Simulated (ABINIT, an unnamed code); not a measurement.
# Do two plane-wave codes agree on KCaCl3 (Pm-3m)?, part 2 of 2

Aim: repeat a many-body step on KCaCl3 (Pm-3m) in a second program.

ABINIT 10.8.3 and the unnamed code; PBEsol and many-body steps on it, plane waves. Known limits of the many-body steps: not at the basis limit; coarse k mesh.

So far. Step 3 (Screening, 2×2×2 mesh, 123 bands, screening to 114.3 eV): Local fields lower ε∞ by 15 %. On a Γ-centred mesh this coarse the value itself is usually too large, while a short band sum pulls it down. Step 4 (ABINIT, norm-conserving, Godby-Needs plasmon pole): The gap on the mesh goes from 4.65 eV to 7.07 eV, a correction of +2.42 eV.

**6. ABINIT, norm-conserving, contour deformation**

This step: G0W0 on PBEsol, plane waves, norm-conserving pseudopotentials.

File run.abi:

```
acell 3*1.0 Angstrom
rprim 
  5.393523000000 0.000000000000 0.000000000000
  0.000000000000 5.393523000000 0.000000000000
  0.000000000000 0.000000000000 5.393523000000
ntypat 3
znucl 19 20 17
natom 5
typat 1 2 3 3 3
xred 
  0.000000000000 0.000000000000 0.000000000000
  0.500000000000 0.500000000000 0.500000000000
  0.000000000000 0.500000000000 0.500000000000
  0.500000000000 0.000000000000 0.500000000000
  0.500000000000 0.500000000000 0.000000000000
pp_dirpath "pseudos"
pseudos "K.upf, Ca.upf, Cl.upf"
ecut 33
ngkpt 2 2 2
nshiftk 1
shiftk 0 0 0
kptopt 1
chksymbreak 0
istwfk *1
occopt 1
irdwfk 1
optdriver 4
nband 123
gwcalctyp 2
ecutsigx 33
symsigma 1
nkptgw 2
kptgw 
  0.5000000000 0.5000000000 0.5000000000
  0.0000000000 0.0000000000 0.0000000000
bdgw 
  18 24
  18 24
ecuteps 4.2
irdscr 1
indata_prefix "in"
outdata_prefix "out"
tmpdata_prefix "tmp"
```

On the command line:

```sh
> OMP_NUM_THREADS=1 mpirun -n 4 abinit run.abi > log
```

Numbers of over 12 decimals in the logs are rounded to 6 here.

The log of the run:

```text
.Version 10.8.3 of ABINIT. v10.8.2 released Aug 2026.

 Symmetries : space group Pm -3 m (#221); Bravais cP (primitive cubic)
[... echo of the input left out ...]
== DATASET  1 ==================================================================
-   mpi_nproc: 4, omp_nthreads: 1 (-1 if OMP is not activated)

--- !DatasetInfo
iteration_state: {dtset: 1, }
dimensions: {natom: 5, nkpt: 4, mband: 123, nsppol: 1, nspinor: 1, nspden: 1, mpw: 9627, }
cutoff_energies: {ecut:  33.0, pawecutdg:  -1.0, }
electrons: {nelect:   4.00000000E+01, charge:   0.00000000E+00, occopt:   1.00000000E+00, tsmear:   1.00000000E-02, }

 SIGMA: Calculation of the GW corrections

 Based on a program developped by R.W. Godby, V. Olevano, G. Onida, and L. Reining.
 Incorporated in ABINIT by V. Olevano, G.-M. Rignanese, and M. Torrent.
.Using double precision arithmetic ; gwpc =  8

[... cell and pseudopotentials left out ...]
--------------------------------------------------------------------------------

 ==== K-mesh for the wavefunctions ====
 Number of points in the irreducible wedge :     4
[... list of points left out ...]
 Together with 48 symmetry operations and time-reversal symmetry
 yields     8 points in the full Brillouin Zone.

 ==== Q-mesh for screening function ====
 Number of points in the irreducible wedge :     4
[... list of points left out ...]
 Together with 48 symmetry operations and time-reversal symmetry
 yields     8 points in the full Brillouin Zone.

 vcoul_init : cutoff-mode = AUXILIARY_FUNCTION
 q-points for optical limit:   1
     1)      0.000010    0.000020    0.000030
 setmesh: FFT mesh size selected  =    54x   54x   54
          total number of points  =       157464

 Number of electrons calculated from density =   40.0000; Expected =   40.0000
[...]
number of omega for Sigma on real axis              0
 max omega for Sigma on real axis  [eV]           0.00
 zcut for avoiding poles [eV]                     0.10

 EPSILON^-1 parameters (SCR file):
 dimension of the eps^-1 matrix on file            461
 dimension of the eps^-1 matrix used               461
 number of plane-waves for wavefunctions          9627
 number of bands                                   123
 number of q-points in IBZ                           4
 number of frequencies                              24
 number of real frequencies                         16
 number of imag frequencies                          8

 matrix elements of self-energy operator (all in [eV])

 Perturbative Calculation

--- !SelfEnergy_ee
iteration_state: {dtset: 1, }
kpoint     : [   0.500,    0.500,    0.500, ]
spin       : 1
KS_gap     :    6.260
QP_gap     :    8.760
Delta_QP_KS:    2.499
data: !SigmaeeData |
     Band     E0 <VxcDFT>   SigX SigC(E0)      Z dSigC/dE  Sig(E)    E-E0       E
       18  -0.113 -14.235 -18.503   2.484   0.785  -0.274 -15.635  -1.400  -1.513
       18   0.000   0.000   0.000   0.000   0.000   0.000   0.000   0.000   0.000
       19  -0.113 -14.235 -18.503   2.484   0.785  -0.274 -15.635  -1.400  -1.513
[...]
--- !SelfEnergy_ee
iteration_state: {dtset: 1, }
kpoint     : [   0.000,    0.000,    0.000, ]
spin       : 1
KS_gap     :    4.936
QP_gap     :    7.312
Delta_QP_KS:    2.376
data: !SigmaeeData |
     Band     E0 <VxcDFT>   SigX SigC(E0)      Z dSigC/dE  Sig(E)    E-E0       E
[...]
24   5.431 -11.616  -5.726  -3.036   0.829  -0.206  -9.250   2.366   7.797
       24   0.000   0.000   0.000  -0.000   0.000   0.000  -0.000  -0.000  -0.000

== END DATASET(S) ==============================================================
================================================================================

 -outvars: echo values of variables after computation  --------
           etotal      0.0000000000E+00
            nband         123
             nkpt           4
          spgroup         221
 [... the other variables as echoed above ...]

 Calculation completed.
```

This step gave:

* G0W0 gap on the points computed: 7.004 eV
* starting gap on the mesh: 4.647 eV
* k of the valence top: 0.5, 0.5, 0.5
* k of the conduction bottom: 0, 0, 0
* Z at the valence top: 0.785
* Z at the conduction bottom: 0.858
* least direct G0W0 gap on the computed points: 7.311 eV

Against G0W0 in ABINIT (2×2×2 mesh, 123 bands, screening to 114.3 eV, Godby-Needs plasmon pole), the gap moves by −0.065 eV.

**7. The unnamed code, norm-conserving, Godby-Needs plasmon pole**

This step: unnamed code; G0W0 on PBEsol, plane waves, norm-conserving pseudopotentials.

G0W0 replaces the xc potential by the self-energy, built once from these orbitals. Only a window of levels is corrected, while the sums run over the empty bands that the input names.

File input.yaml:

```yaml
crystal:
  lattice:
    - [5.393523, 0.0, 0.0]
    - [0.0, 5.393523, 0.0]
    - [0.0, 0.0, 5.393523]
  atoms:
    - { symbol: K, position: [0.0, 0.0, 0.0] }
    - { symbol: Ca, position: [0.5, 0.5, 0.5] }
    - { symbol: Cl, position: [0.0, 0.5, 0.5] }
    - { symbol: Cl, position: [0.5, 0.0, 0.5] }
    - { symbol: Cl, position: [0.5, 0.5, 0.0] }
kpoints:
  mp_grid: { grid: [2, 2, 2] }
hamiltonian:
  xc: pbesol
  pseudopotentials: { kind: nc, accuracy: standard }
scf:
  occupations: { method: fixed }
gw:
  n_empty_bands: 103
  ecut_chi: 114.29
  qp_bands: [v2, c2]
  qp_kpoints: [[0.5, 0.5, 0.5], [0.0, 0.0, 0.0]]
  screening: { model: godby_needs }
  pair_densities: pseudo
  plasmon_pole_fit_frequency: 18.749
basis:
  ecutwfc: 897.98
```

On the command line:

```sh
> dft run input.yaml --threads 4 --pin off --max-ram 7372MiB --backend cpu --events-out ev --progress --plain --runs-dir out
```

The log of the run:

```text
Warning: basis.ecutwfc = 897.98 eV is below the records' recommended 1006.821291 eV, and the density's cutoff is lower with it unless basis.ecutrho_ratio is high enough to keep the records' density cutoff: compare with a run at a higher cutoff
Engine: dft, aarch64-unknown-linux-gnu
Pseudopotentials: kind: nc
Pseudopotential: K, nc, valence charge 9, recommended cutoff 1006.821291 eV (normal), K.nc.paw (PseudoDojo's, or run here from an input of PseudoDojo's; its table is named by hamiltonian.pseudopotentials.accuracy)
Pseudopotential: Ca, nc, valence charge 10, recommended cutoff 925.187132 eV (normal), Ca.nc.paw (PseudoDojo's, or run here from an input of PseudoDojo's; its table is named by hamiltonian.pseudopotentials.accuracy)
Pseudopotential: Cl, nc, valence charge 7, recommended cutoff 789.130201 eV (normal), Cl.nc.paw (PseudoDojo's, or run here from an input of PseudoDojo's; its table is named by hamiltonian.pseudopotentials.accuracy)
Functional definition: PBEsol
  exchange = pbesol_x
  correlation = pbesol_c
Crystal: 5 atoms, lattice volume = 156.898 Å³
Basis set: ecut = 897.98 eV, 9627 PW (Γ)
Bands: 25, of which v1, the nominal top of the filled ones, is band 20 counted from 1 (19 counted from 0)
Symmetry: 48 space group operations
Space group: Pm-3m (ITA 221), of the structure as read, at distance tolerance 5.4e-5 Å
k-points: 4 of 8
Non-local potential: K, projectors of the file, l = 0: 2, l = 1: 2, l = 2: 2
Non-local potential: Ca, projectors of the file, l = 0: 2, l = 1: 2, l = 2: 2
Non-local potential: Cl, projectors of the file, l = 0: 2, l = 1: 2, l = 2: 2
Initial density: superposition of atomic densities (chi_scale 0.1, normalization cell, long waves kept (reshape's long-wave potential 0.01 eV rms))
Initial wavefunctions: pseudopotential atomic-orbital guess
Functional: x = pbesol(κ = 0.804, μ = 0.123457), c = pbesol(β = 0.046)
SCF iter   1: F=—  HF=-3216.835947 eV  |F-HF|=—  |Δ(HF+E_count)|=         —  Δρ=5.20e-2  dr2=7.18e0  ethr=3.10e-3  ⟨swp⟩=10.2  Hψ=691  notcnv=0  defer=11
preconditioner: auto → Resta (q_TF=auto, 2.173 Å⁻¹)  ε∞=3.4  [insulator: Δε(μ)=2.569 eV  Ē_g=10.565 eV  n_scr=26 (ndim 8)  ℏωp=16.2 eV  f_vac=0.001  ε∞_Penn≈3.4]
SCF iter   2: F=—  HF=-3214.409218 eV  |F-HF|=—  |Δ(HF+E_count)|=    2.43e0  Δρ=1.53e-2  dr2=7.54e-1  ethr=3.10e-3  ⟨swp⟩=5.2  Hψ=326  notcnv=0  defer=9
SCF iter   3: F=—  HF=-3214.117456 eV  |F-HF|=—  |Δ(HF+E_count)|=   2.92e-1  Δρ=6.38e-3  dr2=1.04e-1  ethr=1.88e-3  ⟨swp⟩=4.8  Hψ=285  notcnv=0  defer=8
SCF iter   4: F=—  HF=-3214.099076 eV  |F-HF|=—  |Δ(HF+E_count)|=   1.84e-2  Δρ=1.44e-3  dr2=4.57e-3  ethr=2.61e-4  ⟨swp⟩=4.8  Hψ=212  notcnv=0  defer=11
SCF iter   5: F=—  HF=-3214.102013 eV  |F-HF|=—  |Δ(HF+E_count)|=   2.94e-3  Δρ=4.07e-4  dr2=3.55e-4  ethr=1.14e-5  ⟨swp⟩=4.5  Hψ=215  notcnv=0  defer=12
SCF iter   6: F=—  HF=-3214.102403 eV  |F-HF|=—  |Δ(HF+E_count)|=   3.90e-4  Δρ=5.24e-5  dr2=4.98e-6  ethr=8.88e-7  ⟨swp⟩=5.0  Hψ=229  notcnv=0  defer=12
SCF iter   7: F=—  HF=-3214.102419 eV  |F-HF|=—  |Δ(HF+E_count)|=   1.65e-5  Δρ=1.61e-5  dr2=7.80e-7  ethr=1.24e-8  ⟨swp⟩=3.0  Hψ=182  notcnv=0  defer=10
SCF iter   8: F=-3214.102420 eV  HF=-3214.102420 eV  |F-HF|=3.12e-8  |Δ(HF+E_count)|=   1.05e-6  Δρ=4.40e-6  dr2=4.13e-8  ethr=2.50e-10  ⟨swp⟩=21.5  Hψ=928  notcnv=0
SCF 1 converged in 8 iterations: F = -3214.102420 eV  dr2 = 4.13e-8
NSCF: frozen V_eff on 4 k-points
G₀W₀ screening: q 1/4
[... further progress lines ...]
SCF converged after 8 iterations
Free energy (F): -3214.102420 eV
Harris-Foulkes:  -3214.102420 eV  (|F-HF|=3.12e-8)
Internal energy: -3214.102420 eV  (E = F + TS)
E sigma→0 (E₀):  -3214.102420 eV
Fermi energy:    1.123640 eV
--- Per-component energies (eV) ---
  E_band       = -366.691515
  E_kinetic    = 1094.301829
  E_local      = -2721.856553  (includes V_loc(G=0)·N_el)
  E_nonlocal   = 386.265424
  E_hartree    = 772.853062
  E_xc         = -734.332380
  E_vxc        = -671.106079  (∫ρ·V_xc dr)
  E_ewald      = -2011.333803
  E_smearing   = -0.000000  (= −TS)
  E_closure    = 0.000000  (closes the sum)
  Σ components = -3214.102420   (vs F -3214.102420, Δ=0.00e0)
--- Band table (eV) ---
  k-point 0: bands = [... 16 lower, 0.6064, 0.8334, 0.8334, 0.8334, 5.7631, 6.6349, 6.6349, 6.6349, ... 1 higher]
  k-point 1: bands = [... 16 lower, 0.2760, 0.4702, 0.7415, 0.7415, 6.7899, 7.5894, 7.5905, 7.7134, ... 1 higher]
  k-point 2: bands = [... 16 lower, 0.2575, 0.2974, 0.2974, 1.1131, 7.7730, 7.7730, 8.1035, 8.2537, ... 1 higher]
  k-point 3: bands = [... 16 lower, -0.2803, 1.1236, 1.1236, 1.1236, 7.3768, 8.3776, 8.3776, 8.3776, ... 1 higher]
--- G₀W₀: ω_p = 18.7490 eV, 8 q-points, 103 empty bands' worth ---
  eigenvalues of the whole cell's RPA ε∞ on this k-mesh (on a slab, of 1 + 4πα/V) = 2.5381, 2.5381, 2.5381; static W/v taken at q = 0 is 0.394001
  GN-PPA: 393770/1472869 pairs with Re ω̃² < 0 across q-mesh
  bands read: the sum over 123 bands ends inside a degenerate multiplet in 3 slots, whose members it reads at an even weight; the widest, k=0: bands 122 to 124 (counted from 1) at 2/3 each
    ik  band        ε_KS         Σx   Σc(E_QP)       V_xc       Z   E_QP_lin       E_QP  E_QP is
     0    19      0.8334   -18.9168     3.0336   -14.2503  0.8013    -0.8204    -0.7994  root
     0    20      0.8334   -18.9168     3.0336   -14.2503  0.8013    -0.8204    -0.7994  root
     0    21      5.7631    -2.9467    -2.9754    -6.7850  0.8640     6.6304     6.6259  root
     0    22      6.6349    -5.7486    -3.6361   -11.6526  0.8382     8.9413     8.9027  root
     3    19      1.1236   -18.8764     3.0262   -14.2312  0.8003    -0.5160    -0.4952  root
     3    20      1.1236   -18.8764     3.0262   -14.2312  0.8003    -0.5160    -0.4952  root
     3    21      7.3768    -2.5608    -2.9474    -6.5129  0.8671     8.3877     8.3815  root
     3    22      8.3776    -3.7216    -3.1160    -8.3365  0.8575     9.8906     9.8765  root
```

It took 13 s on 4 threads; peak memory 0.85 GiB.

The column dr2 measures how far the density is from self-consistency, as an energy; F and HF (Harris–Foulkes) agree once it is small.

This step gave:

```
G0W0 gap on the points computed : 7.121 eV
starting gap on the mesh        : 4.639 eV
Z at the valence top            : 0.8003
Z at the conduction bottom      : 0.8640
k of the valence top            : -0.5, -0.5, -0.5
k of the conduction bottom      : 0, 0, 0
gap by the linearised equation  : 7.146 eV
```

Against G0W0 in ABINIT (2×2×2 mesh, 123 bands, screening to 114.3 eV, Godby-Needs plasmon pole), the gap moves by +0.052 eV.

**8. The unnamed code, PAW, contour deformation**

This step: G0W0 on PBEsol, plane waves, PAW.

input.yaml, the sections that differ from step 7:

```yaml
hamiltonian:
  xc: pbesol
gw:
  n_empty_bands: 103
  ecut_chi: 114.29
  qp_bands: [v2, c2]
  qp_kpoints: [[0.5, 0.5, 0.5], [0.0, 0.0, 0.0]]
  screening: { model: contour_deformation }
# crystal, kpoints, scf: as in step 7
# basis: removed
```

The log of the run:

```text
[...]
Crystal: 5 atoms, lattice volume = 156.898 Å³
Basis set: ecut = 420 eV, 3071 PW (Γ)
Bands: 25, of which v1, the nominal top of the filled ones, is band 20 counted from 1 (19 counted from 0)
Symmetry: 48 space group operations
[...]
k-points: 4 of 8
[...]
SCF iter   1: F=—  HF=-6503.096209 eV  |F-HF|=—  |Δ(HF+E_count)|=         —  Δρ=2.80e-3  dr2=1.60e-2  ethr=1.77e-3  ⟨swp⟩=5.8  Hψ=452  notcnv=0  defer=9
[...]
SCF iter   6: F=-6503.091959 eV  HF=-6503.091959 eV  |F-HF|=6.10e-9  |Δ(HF+E_count)|=   7.00e-7  Δρ=1.96e-6  dr2=1.27e-8  ethr=2.50e-10  ⟨swp⟩=12.2  Hψ=477  notcnv=0
SCF 1 converged in 6 iterations: F = -6503.091959 eV  dr2 = 1.27e-8
[...]
NSCF: frozen V_eff on 4 k-points
G₀W₀ screening: q 1/4
[... further progress lines ...]
SCF converged after 6 iterations
Free energy (F): -6503.091959 eV
[...]
Internal energy: -6503.091959 eV  (E = F + TS)
E sigma→0 (E₀):  -6503.091959 eV
Fermi energy:    1.082195 eV
[...]
--- Band table (eV) ---
  k-point 0: bands = [... 16 lower, 0.5645, 0.7925, 0.7925, 0.7925, 5.7208, 6.5941, 6.5941, 6.5941, ... 1 higher]
  k-point 1: bands = [... 16 lower, 0.2338, 0.4282, 0.7003, 0.7003, 6.7496, 7.5478, 7.5489, 7.6748, ... 1 higher]
  k-point 2: bands = [... 16 lower, 0.2153, 0.2552, 0.2552, 1.0716, 7.7347, 7.7347, 8.0649, 8.2138, ... 1 higher]
  k-point 3: bands = [... 16 lower, -0.3209, 1.0822, 1.0822, 1.0822, 7.3330, 8.3337, 8.3337, 8.3337, ... 1 higher]
--- G₀W₀: contour deformation, 5 samples at zero and on the imaginary axis and 1 off it, 8 q-points, 103 empty bands' worth ---
[...]
0    19      0.7925   -21.0491     3.0460   -16.6470  0.7873    -0.5888    -0.5634  root
     0    20      0.7925   -21.0491     3.0460   -16.6470  0.7873    -0.5888    -0.5634  root
     0    21      5.7208    -3.8107    -2.9684    -7.6656  0.8557     6.6146     6.6073  root
     0    22      6.5941    -6.1307    -3.7758   -12.1913  0.8266     8.9498     8.8789  root
     3    19      1.0822   -21.0316     3.0447   -16.6513  0.7850    -0.2783    -0.2533  root
     3    20      1.0822   -21.0316     3.0447   -16.6513  0.7850    -0.2783    -0.2533  root
     3    21      7.3330    -2.9633    -2.9593    -6.9312  0.8572     8.3518     8.3416  root
     3    22      8.3337    -4.2696    -3.1519    -8.9400  0.8479     9.8780     9.8521  root
```

Run time: 6.9 s. Hardware: 4 threads; peak memory 0.51 GiB; 24 s of CPU time.

This step gave:

```yaml
g0w0_gap_on_the_points_computed: 6.861 eV
starting_gap_on_the_mesh: 4.639 eV
z_at_the_valence_top: 0.7850
z_at_the_conduction_bottom: 0.8557
k_of_the_valence_top: -0.5, -0.5, -0.5
k_of_the_conduction_bottom: 0, 0, 0
gap_by_the_linearised_equation: 6.893 eV
```

Against G0W0 in ABINIT (2×2×2 mesh, 123 bands, screening to 114.3 eV, contour deformation), the gap moves by −0.143 eV.

**9. The unnamed code, norm-conserving, contour deformation**

This step: G0W0 on PBEsol, plane waves, norm-conserving pseudopotentials.

input.yaml: that of step 8 with these lines changed.

```diff
@@ -15,2 +15,3 @@
   xc: pbesol
+  pseudopotentials: { kind: nc, accuracy: standard }
 scf:
@@ -23 +24,4 @@
   screening: { model: contour_deformation }
+  pair_densities: pseudo
+basis:
+  ecutwfc: 897.98
```

The log of the run:

```text
[...]
Crystal: 5 atoms, lattice volume = 156.898 Å³
Basis set: ecut = 897.98 eV, 9627 PW (Γ)
Bands: 25, of which v1, the nominal top of the filled ones, is band 20 counted from 1 (19 counted from 0)
Symmetry: 48 space group operations
[...]
k-points: 4 of 8
[...]
0    21      5.7631    -2.9467    -2.9828    -6.7850  0.8555     6.6253     6.6185  root
     0    22      6.6349    -5.7486    -3.6921   -11.6526  0.8266     8.9124     8.8467  root
     3    19      1.1236   -18.8764     3.0661   -14.2312  0.7835    -0.4912    -0.4554  root
     3    20      1.1236   -18.8764     3.0661   -14.2312  0.7835    -0.4912    -0.4554  root
     3    21      7.3768    -2.5608    -2.9598    -6.5129  0.8572     8.3789     8.3691  root
     3    22      8.3776    -3.7216    -3.1420    -8.3365  0.8477     9.8746     9.8504  root
[key lines of the parts left out:]
SCF converged after 8 iterations
Free energy (F): -3214.102420 eV
Fermi energy:    1.123640 eV
```

Run time: 14 s. Hardware: 4 threads; peak memory 0.85 GiB; 51 s of CPU time.

Numbers from this step:

```
G0W0 gap on the points computed : 7.074 eV
starting gap on the mesh        : 4.639 eV
k of the valence top            : -0.5, -0.5, -0.5
k of the conduction bottom      : 0, 0, 0
gap by the linearised equation  : 7.117 eV
```

Against G0W0 in ABINIT (2×2×2 mesh, 123 bands, screening to 114.3 eV, contour deformation), the gap moves by +0.070 eV.

**10. Side by side**

Times are wall times on the hardware named with each run, good to a factor of about two.

```
                                              run   mesh  bands  screening cutoff (eV)  DFT gap (eV)  gap on the mesh (eV)  direct (eV)  ε∞ used   time
ABINIT, norm-conserving, Godby-Needs plasmon pole  2×2×2    123                  114.3         4.647                 7.069        7.370     2.55      -
     ABINIT, norm-conserving, contour deformation  2×2×2    123                  114.3         4.647                 7.004        7.311     2.56      -
unnamed code, norm-conserving, Godby-Needs plasmon pole  2×2×2    123                 114.29         4.639                 7.121            -     2.54   13 s
                unnamed, PAW, contour deformation  2×2×2    123                 114.29         4.639                 6.861            -     2.54  6.9 s
    unnamed, norm-conserving, contour deformation  2×2×2    123                 114.29         4.639                 7.074            -     2.54   14 s
```

**11. What came out**

* ABINIT, norm-conserving, Godby-Needs plasmon pole: 7.069 eV
* ABINIT, norm-conserving, contour deformation: 7.004 eV
* the unnamed code, norm-conserving, Godby-Needs plasmon pole: 7.121 eV
* the unnamed code, PAW, contour deformation: 6.861 eV
* the unnamed code, norm-conserving, contour deformation: 7.074 eV
* known limits: not at the basis limit; coarse k mesh

unnamed code, norm-conserving, Godby-Needs plasmon pole lies +0.052 eV from ABINIT, norm-conserving, Godby-Needs plasmon pole; the starts differ by −0.007 eV and the shifts by +0.059 eV. The unnamed code solves the quasiparticle equation for its root while ABINIT linearises it; linearised, the unnamed code gives 7.146 eV, +0.077 eV from ABINIT. The unnamed code, PAW, contour deformation lies −0.143 eV from ABINIT, norm-conserving, contour deformation; the starts differ by −0.008 eV and the shifts by −0.135 eV. The unnamed code solves the quasiparticle equation for its root while ABINIT linearises it; linearised, the unnamed code gives 6.893 eV, −0.111 eV from ABINIT. The unnamed code, norm-conserving, contour deformation lies +0.070 eV from ABINIT, norm-conserving, contour deformation; the starts differ by −0.007 eV and the shifts by +0.077 eV. The unnamed code solves the quasiparticle equation for its root while ABINIT linearises it; linearised, the unnamed code gives 7.117 eV, +0.113 eV from ABINIT. Rows with PAW differ in potentials and in the treatment of core-valence exchange; only pairs with norm-conserving files and the same frequency model test the programs themselves. The unnamed code builds its density on the GW mesh itself and its time holds the whole chain; ABINIT read a density from a denser mesh. Bands and cutoff are finite, so the gap is not at the basis limit. The miss can reach some tenths of an eV and take either sign; the mesh is an error of its own. In the G0W0 runs levels were corrected at 2 k points alone, so a gap called «on the mesh» is the least over those, and an edge elsewhere would be missed. The 2×2×2 mesh is coarse for this cell (its supercell is 11 Å along the shortest edge). The RPA ε∞ on it, from the PBEsol start, is 2.54; such meshes misread the long-range screening, most where the gap is narrow. This is the ideal cubic cell; many perovskites, halides above all, are cubic only on average, and local tilts or off-centring can widen the gap.

[Paths, hosts, dates, memory and timing lines, banners, echoed tables and standing remarks are left out of the program output.]

[Logs are printed without paths, hosts, clocks, repeated set-up lines and the standing remarks that a program may print on its own settings, such as how far it seeks lower states.]

[Runs of the session that timed out or met a known fault of the program may be left out.]

[Hosts, paths, dates, database ids (printed as entryN), source tags and the programs' standing remarks are cut or masked in the printed files.]

[G0W0 gaps are taken among the corrected bands and points alone; a level outside them can change the order at an edge.]

[Where the unnamed code stands beside ABINIT at settings called matched, ABINIT's density can come from a denser mesh and the files from another edition; pairs whose starting gaps differed by over 0.03 eV were left out, so agreement reads better than it is.]
